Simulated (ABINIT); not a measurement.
A series of runs on SiO2 (Quartz).

It takes space group P3_121 (No. 152, trigonal). Conventional cell: a = 4.916 Å, b = 4.916 Å, c = 5.409 Å, α = 90.00°, β = 90.00°, γ = 120.00°. Nearest to Si lie 4 O at 1.61 Å. Nearest to O lie 2 Si at 1.61 Å. Farther neighbours and most contacts between anions are not listed.

```cif
data_structure
_symmetry_space_group_name_H-M 'P 1'
_symmetry_Int_Tables_number 1
_cell_length_a 4.9158
_cell_length_b 4.9158
_cell_length_c 5.4091
_cell_angle_alpha 90.000
_cell_angle_beta 90.000
_cell_angle_gamma 120.000
_cell_volume 113.20
loop_
_atom_site_label
_atom_site_type_symbol
_atom_site_fract_x
_atom_site_fract_y
_atom_site_fract_z
_atom_site_occupancy
Si1 Si 0.53030 0.00000 0.33333 1
Si2 Si 0.00000 0.53030 0.66667 1
Si3 Si 0.46970 0.46970 0.00000 1
O4 O 0.14620 0.41420 0.88100 1
O5 O 0.58580 0.73200 0.21433 1
O6 O 0.26800 0.85380 0.54767 1
O7 O 0.41420 0.14620 0.11900 1
O8 O 0.73200 0.58580 0.78567 1
O9 O 0.85380 0.26800 0.45233 1
```

The cell and positions come from the Crystallography Open Database and are kept as given unless a step says otherwise.

One G0W0 run on PBE (3×3×2 mesh, 201 bands, screening to 106.1 eV, Godby-Needs plasmon pole) corrected all points of the mesh. The rows give the lowest empty level at some of them and its correction, each set counted from its own valence top. Program: ABINIT 10.8.3.

```csv
k point,PBE level (eV),correction (eV)
Γ,6.038,2.516
"(0.333, 0.000, 0.000)",7.453,2.788
"(0.000, 0.000, 0.500)",7.973,2.862
"(0.333, 0.333, 0.500)",9.028,3.363
```

**Question.** Fit the values against the PBE level by a straight line and predict the withheld point, (0.333, 0.000, 0.500) (PBE level = 8.612). How good is the prediction?

Least squares: the means are x = 7.623 and y = 2.882 eV; Σ(x − x̄)(y − ȳ) = 1.264 and Σ(x − x̄)² = 4.639, so the slope is 0.2726.

correction: 0.804 +0.2726 x eV, with an r.m.s. residual of 0.086 eV. It predicts 3.152 eV; the run gave 3.071 eV, a miss of −0.081 eV, 10 % of the range of the series. The form holds roughly.

A rigid shift has slope zero. Here the lowest empty band is stretched by 27.3 %, and over these points the correction spans 0.85 eV. The scatter about the line shows that the correction follows the character of each state, not its energy alone.

Limits: not at the basis limit; coarse k mesh.

Measured cost of this study's runs, whether or not they are used above (ABINIT, PBE, SiO2, 9 atoms, cutoff 36 Ha), on shared hosts:

| run | k-mesh | bands | screening cutoff | frequencies | hardware | wall time |
| --- | --- | --- | --- | --- | --- | --- |
| SCF | 6×6×4 | – | – | – | 8 MPI ranks of Arm Neoverse V2 | 39 s |
| states at fixed density | 3×3×2 | 221 | – | – | 6 MPI ranks of Arm Neoverse V2 | 71 s |
| screening | 3×3×2 | 201 | 3.9 Ha | plasmon pole | 8 MPI ranks of Arm Neoverse V2 | 59 s |
| G0W0 self-energy | 3×3×2 | 201 | 3.9 Ha | plasmon pole | 8 MPI ranks of Arm Neoverse V2 | 2 min |

Each time is that of one step. Some steps read the files of earlier runs, which need not all be listed here.

[Paths, hosts, dates, memory and timing lines, banners, echoed tables and standing remarks are left out of the program output.]

[Logs are printed without paths, hosts, clocks, repeated set-up lines and the standing remarks that a program may print on its own settings, such as how far it seeks lower states.]

[Runs of the session that timed out or met a known fault of the program may be left out.]

[Hosts, paths, dates, database ids (printed as entryN), source tags and the programs' standing remarks are cut or masked in the printed files.]

[G0W0 gaps are taken among the corrected bands and points alone; a level outside them can change the order at an edge.]

[Where the unnamed code stands beside ABINIT at settings called matched, ABINIT's density can come from a denser mesh and the files from another edition; pairs whose starting gaps differed by over 0.03 eV were left out, so agreement reads better than it is.]
